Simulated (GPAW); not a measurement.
# Angle-resolved view of monolayer T-PbI2, part 2 of 2

Aim: the bands that angle-resolved photoemission would see on monolayer T-PbI2, and the vacuum level. Spin–orbit coupling is left out of the bands unless a step names it.

GPAW 26.7.0; DFT, PBEsol, PAW datasets of GPAW, plane waves, scalar-relativistic.

So far, gap on the k-mesh (eV): step 2 (relaxation) 2.44.

### 3. Bands by layer (continued)

A(k,E), total over k along the path and E. Zero: valence-band maximum.

Ten even steps from '_' (0.02 eV⁻¹) to '@' (4.22 eV⁻¹), each cell a mean:
```
__________________....::::::....______....::::::::..________
......______________________________________....________....
========--::::..__________________..::----========----======
++++++++++++++==----::::::::::--==++==------------==++++++++
____......::--==++++==++++++++==--::::::::::::::--::....____
________________..::--::::::----::::......__________________
______________________..::::..______________________________
____________________________________________________________
____________________________________________________________
____________________________________________________________
::::::::::::----------::::::--------::......______....::::::
::::::----------==++**%%@@%%**++======++++++++++++==----::::
++++++====++****####@@@@@@@@@@@@##**++======++++++++++++++++
....::--====--==**++--::..::--==++++++++++========--::......
============++==::..__________..::----::::--------==++======
**++++==--::..______________________..::::::::..::::--==++**
....______________________________________..::::::..........
____________________________________________________________
____________________________________________________________
____________________________________________________________
____________________________________________________________
____________________________________________________________
```
Columns: k along the path (Å⁻¹) from 0 to 2.18; rows upwards: E (eV) from -6.10 to 5.71.

A(k,E), top over k along the path and E. Zero: valence-band maximum.

Ten even steps from '0' (0.01 eV⁻¹) to '9' (1.29 eV⁻¹), each cell a mean:
```
000000000112221100011122210000
100000000000000000000000000001
222221100000000000122222222222
333333322110001123222211223333
000011222222122221111111111000
000000000111111111000000000000
000000000001110000000000000000
000000000000000000000000000000
000000000000000000000000000000
000000000000000000000000000000
222222233322122332211100011222
233333334568996544556655544332
555555677899999976544555555555
112334345532123455554444322111
344334442100000012222233344443
544432100000000000122211122345
000000000000000000000111111100
000000000000000000000000000000
000000000000000000000000000000
000000000000000000000000000000
000000000000000000000000000000
000000000000000000000000000000
```
Columns: k along the path (Å⁻¹) from 0 to 2.18; rows upwards: E (eV) from -6.10 to 5.71.

A(k,E), middle over k along the path and E. Zero: valence-band maximum.

Ten even steps from '_' (0.00 eV⁻¹) to '@' (1.03 eV⁻¹), each cell a mean:
```
______________________________________....::::::::..________
....____________________________________............____....
======----::::....______________....--==++++****++++========
%%%%%%%%%%%%##****++====----==++##%%##**++++++==++**##%%%%%%
......::::--++**####%%@@@@@@@@##++------------::--::::......
______________....::::::::::::--::::........________________
______________________......________________________________
____________________________________________________________
____________________________________________________________
____________________________________________________________
............::::::::..........::::::....____________........
....................::--==--::........::::::::::::::........
::............::::----==----==----::::::::::::::::......::::
____..........::----..______..::::::::--------::::....______
::::::::--------..______________..::::....::::::::------::::
======--::..________________________..::::..........::--====
__________________________________________............______
____________________________________________________________
____________________________________________________________
____________________________________________________________
____________________________________________________________
____________________________________________________________
```
Columns: k along the path (Å⁻¹) from 0 to 2.18; rows upwards: E (eV) from -6.10 to 5.71.

Peaks of A(k,E) at the labelled points: for each region the eleven nearest the zero at most, each over 6 % of that point's highest, and the highest may be left out; weight and spread sum the levels within three half widths or 0.3 eV, so near peaks share levels. Peaks of the spectral function, the first 40 of 46 rows:

```tsv
point	weight on	E (eV)	A (1/eV)	weight near the peak	rms spread of levels (eV)
K	total	-2.52	3.867	3	0.123
K	total	-0.94	3.365	2	0
K	total	-0.12	1.817	1	0
K	total	3.98	3.369	2	0
K	total	4.58	1.939	1	0
K	top	-2.5	1	0.804	0.127
K	top	-0.94	1.077	0.642	0
K	top	-0.12	0.614	0.342	0
K	top	3.98	0.633	0.37	0
K	top	4.58	0.421	0.221	0
K	middle	-2.54	0.769	0.512	0.079
K	middle	-0.94	0.307	0.175	0
K	middle	-0.12	0.269	0.153	0
K	middle	3.98	1.371	0.846	0
Γ	total	-0.8	5.341	6	0.233
Γ	total	-0.62	5.395	6	0.233
Γ	total	2.44	1.766	1	0
Γ	total	3.46	3.289	2	0
Γ	total	5.76	2.177	2	0.168
Γ	top	-0.62	1.743	1.835	0.218
Γ	top	2.44	0.329	0.188	0
Γ	top	3.46	0.386	0.225	0
Γ	top	5.76	0.71	0.689	0.167
Γ	middle	-0.84	0.481	0.615	0.274
Γ	middle	-0.4	0.504	0.507	0.214
Γ	middle	2.44	0.307	0.152	0
Γ	middle	3.46	1.613	1.007	0
Γ	middle	5.74	0.148	0.104	0.157
M	total	-2.96	1.726	1	0
M	total	-1.8	3.312	2	0.034
M	total	-0.7	3.717	3	0.129
M	total	3.24	1.752	1	0
M	total	4.22	2.793	2	0.086
M	total	5.62	1.673	1	0
M	top	-2.96	0.453	0.26	0
M	top	-1.8	0.906	0.542	0.034
M	top	-0.7	1.222	0.977	0.125
M	top	3.24	0.334	0.188	0
M	top	4.24	0.574	0.407	0.085
M	top	5.62	0.431	0.26	0
```

From the valence-band maximum. The planar mean, electrostatic potential by z:

z (Å), planar mean, electrostatic potential (eV) and a bar from the least value:
```
      0.0        6.3 ##############################
      0.5        6.3 ##############################
      1.0        6.3 ##############################
      1.5        6.3 ##############################
      2.0        6.3 ##############################
      2.5        6.3 ##############################
      3.0        6.3 ##############################
      3.5        6.3 ##############################
      4.0        6.3 ##############################
      4.5        6.3 ##############################
      5.0        6.3 ##############################
      5.5        6.2 ##############################
      6.0        5.8 #############################
      6.5        4.0 ##########################
      7.0       -2.3 ##############
      7.5      -10.0 
      8.0       -3.6 ############
      8.5       -0.3 ##################
      9.0       -6.5 #######
      9.5       -9.4 #
     10.0       -1.8 ###############
     10.5       -1.1 ################
     11.0       -8.7 ##
     11.5       -6.3 #######
     12.0        2.3 #######################
     12.5        5.4 ############################
     13.0        6.1 ##############################
     13.5        6.3 ##############################
     14.0        6.3 ##############################
     14.5        6.3 ##############################
     15.0        6.3 ##############################
     15.5        6.3 ##############################
     16.0        6.3 ##############################
     16.5        6.3 ##############################
     17.0        6.3 ##############################
     17.5        6.3 ##############################
     18.0        6.3 ##############################
     18.5        6.3 ##############################
```

The DOS has structure finer than the step of the table below, so its rows give means over 0.5 eV, whole bins alone (the curve runs from -17.2 to 7.2 eV). Peaks (eV: height): -15.80: 45.1, -11.20: 9.40, -0.90: 9.02, 3.70: 6.96, 6.20: 5.99.

DOS against E, zero at the valence-band maximum; means over each step:

E (eV), DOS (states/eV/cell) and a bar:
```
    -16.5        0.0 
    -16.0       13.6 ##############################
    -15.5        6.4 ##############
    -15.0        0.0 
    -14.5        0.0 
    -14.0        0.0 
    -13.5        0.0 
    -13.0        0.0 
    -12.5        0.0 
    -12.0        0.6 #
    -11.5        3.8 ########
    -11.0        3.6 ########
    -10.5        0.0 
    -10.0        0.0 
     -9.5        0.0 
     -9.0        0.0 
     -8.5        0.0 
     -8.0        0.0 
     -7.5        0.4 #
     -7.0        2.9 ######
     -6.5        0.8 ##
     -6.0        0.0 
     -5.5        0.0 
     -5.0        0.0 
     -4.5        0.0 
     -4.0        0.0 
     -3.5        0.0 
     -3.0        1.1 ##
     -2.5        2.5 #####
     -2.0        4.2 #########
     -1.5        2.8 ######
     -1.0        6.9 ###############
     -0.5        3.9 #########
      0.0        2.6 ######
      0.5        0.0 
      1.0        0.0 
      1.5        0.0 
      2.0        0.0 
      2.5        0.1 
      3.0        1.3 ###
      3.5        3.6 ########
      4.0        4.9 ###########
      4.5        2.0 ####
      5.0        0.0 
      5.5        0.4 #
      6.0        3.2 #######
      6.5        2.5 ######
```

Electrostatic potential energy averaged over the atom's compensation charge by atom:

```tsv
atom	electrostatic potential energy averaged over the atom's compensation charge (eV)
I1	-142
Pb2	-125
I3	-142
```

States with weight above 0.08 nearest the zero at K of the zone, within the window kept, -3.0 to 5.8 eV (levels that the program groups as degenerate share a row):

```tsv
E (eV)	weight, total	weight, top	weight, middle
-2.54	2.00	0.49	0.46
-2.27	1.00	0.31	0.05
-0.94	2.00	0.64	0.17
-0.11	1.00	0.34	0.15
3.98	2.00	0.37	0.85
4.58	1.00	0.22	0.13
```

States with weight above 0.08 nearest the zero at Γ of the zone, within the window kept, -3.0 to 5.8 eV (levels that the program groups as degenerate share a row):

```tsv
E (eV)	weight, total	weight, top	weight, middle
-1.09	1.00	0.28	0.11
-0.84	2.00	0.63	0.19
-0.59	2.00	0.70	0.09
-0.37	1.00	0.21	0.23
2.44	1.00	0.19	0.15
3.45	2.00	0.23	1.01
5.73	1.00	0.33	0.07
```

States with weight above 0.08 nearest the zero at M of the zone, within the window kept, -3.0 to 5.8 eV (levels that the program groups as degenerate share a row):

```tsv
E (eV)	weight, total	weight, top	weight, middle
-2.96	1.00	0.26	0.18
-1.83	1.00	0.28	0.18
-1.76	1.00	0.27	0.17
-0.89	1.00	0.32	0.09
-0.70	1.00	0.37	0.02
-0.58	1.00	0.28	0.19
3.25	1.00	0.19	0.22
4.13	1.00	0.17	0.50
4.31	1.00	0.23	0.27
5.62	1.00	0.26	0.22
```

The largest force component on a free atom is 0.007 eV/Å, so the atoms are at rest for these settings too.

### 4. Summary of results

```
ionisation potential          : 6.33 eV
electron affinity (Kohn–Sham) : 3.92 eV
```

In words: The valence top of monolayer T-PbI2 lies 6.33 eV below the vacuum and the lowest empty level 3.92 eV. The gap on the path is indirect, from a point between K and Γ to Γ. The in-plane lattice is the parent's, not this functional's own, and band edges are sensitive to such strain. Where the k-mesh misses a band edge that the path finds, ionisation potential and affinity are moved to the path's edges (step: bands). Spin–orbit coupling is left out, which matters for the heavy atoms here. The affinity uses the Kohn–Sham gap, which is too small, so the true affinity is lower and the true ionisation potential usually higher.

Wall times of the underlying runs (GPAW, PBEsol, PbI2, 3 atoms, k-mesh 6×6×1, cutoff 420 eV), all on 4 MPI ranks of Intel Xeon 6975P-C (Granite Rapids), shared host:

| run | wall time |
| --- | --- |
| relaxation | 13 s |
| SCF and bands | 38 s |

[Logs are printed without paths, hosts, clocks, repeated set-up lines and the standing remarks that a program may print on its own settings, such as how far it seeks lower states.]

[Hosts, paths, dates, database ids (printed as entryN), source tags and the programs' standing remarks are cut or masked in the printed files.]

[Maps of the electrostatic potential energy from the unnamed code leave out the sawtooth potential of an applied field or a dipole correction, so their vacuum need not be flat; work functions include it.]
